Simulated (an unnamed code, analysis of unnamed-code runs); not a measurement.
**A hop of Mg in MgH2 (Pbcn), charge +2**

The cell holds 49 atoms: 17 Mg and 32 H. Its edges and angles: a = 8.559 Å, b = 8.559 Å, c = 8.559 Å, α = 116.9°, β = 101.7°, γ = 110.1°. It derives from MgH2 (space group Pbcn). Nearest the centre at fractional (0.801, 0.250, 0.301): Mg49 at 0.77 Å, H33 at 1.57 Å, H19 at 1.68 Å, H27 at 1.70 Å, H31 at 2.64 Å, H23 at 2.66 Å, H24 at 2.72 Å, H48 at 2.74 Å. The cell carries charge +2.

| Item | Value |
| --- | --- |
| method | plane-wave PAW DFT, r2SCAN; relaxation of all atoms of a defect supercell at fixed charge in a uniform background (and 2 further levels or steps) |
| program | unnamed code |
| settings of one run | cutoff 500 eV, 1×1×1 k-mesh, hop length ideal 2.251 Å |
| cost | 4 runs, 3.8 min in all on 4 threads of INTEL XEON PLATINUM 8581C at 2.30GHz (Emerald Rapids), shared host (the runs of this entry) |
| notes | The cell carries charge +2 in a uniform background. One k-point samples the zone, so gaps and level spacings can miss the band edges. With an assumed prefactor of 1e13 per second it gives one hop a second along this one path at about 150 K; whether such hops link up through the crystal wasn’t checked. |
| barrier forward | 0.38 eV (in doubt, see below) |
| barrier backward | 0.38 eV |
| end less start | 0.00 eV |
| hop length | 1.91 Å |
| band iterations, as the log counts them | 8 |
| saddle search from image 4 | 0.38 eV |

The top of the band lies 0.38 eV above the start and 0.38 eV above the end. The path has 2 maxima, and only the highest was climbed; it lies 0.03 eV above the dip at image 3.

[Hosts, paths, dates, database ids (printed as entryN), source tags and the programs' standing remarks are cut or masked in the printed files.]
